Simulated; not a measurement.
Records of electronic-structure calculations.

## SrCl2 (Fm-3m): from the cell to its phonons

It takes space group Fm-3m (No. 225, cubic). The conventional cell has a = 7.041 Å, b = 7.041 Å, c = 7.041 Å, α = 90.00°, β = 90.00°, γ = 90.00°. Nearest to Sr lie 8 Cl at 3.05 Å. Nearest to Cl lie 4 Sr at 3.05 Å. Farther neighbours and most contacts between anions are not listed.

```xyz
3
Lattice="0.0000 3.5205 3.5205 3.5205 0.0000 3.5205 3.5205 3.5205 0.0000" Properties=species:S:1:pos:R:3 pbc="T T T"
Sr    0.0000    0.0000    0.0000
Cl    1.7602    1.7602    1.7602
Cl    5.2807    5.2807    5.2807
```

```
method                                                  : DFT PBE, scalar-relativistic, plane waves, PAW
program                                                 : unnamed code
settings of one run                                     : cutoff 420 eV, 6×6×6 k-mesh, fixed occupations
cost                                                    : 3 runs, 12 s in all on 4 threads of Arm Neoverse V2, shared host (the runs of this entry)
notes                                                   : With the macroscopic field of the longitudinal modes the top of the zone-centre spectrum lies at 217 cm⁻¹, against 171 cm⁻¹ without it. These are harmonic frequencies at zero temperature: anharmonic shifts, linewidths and thermal expansion are left out.
space group after relaxation (within 0.01 Å)            : Fm-3m
volume per atom                                         : 29.1 Å³
gap on the k-mesh                                       : 5.24 eV
highest optical mode at the zone centre (no LO-TO term) : 171 cm⁻¹
top of the zone-centre spectrum with the field          : 217 cm⁻¹
lowest optical zone-centre mode                         : 126 cm⁻¹
mean high-frequency dielectric constant                 : 2.88
mean static dielectric constant                         : 8.55
largest Born charge (third of the trace)                : 2.50 e
imaginary modes at Γ (the only wavevector solved)       : none
```

The structure is stable against zone-centre distortions, since no mode there is imaginary; other wavevectors were not solved, so zone-boundary instabilities are untested. Without the field, the optical modes at Γ span 126 to 171 cm⁻¹.

[Logs are printed without paths, hosts, clocks, repeated set-up lines and the standing remarks that a program may print on its own settings, such as how far it seeks lower states.]

[Hosts, paths, dates, database ids (printed as entryN), source tags and the programs' standing remarks are cut or masked in the printed files.]
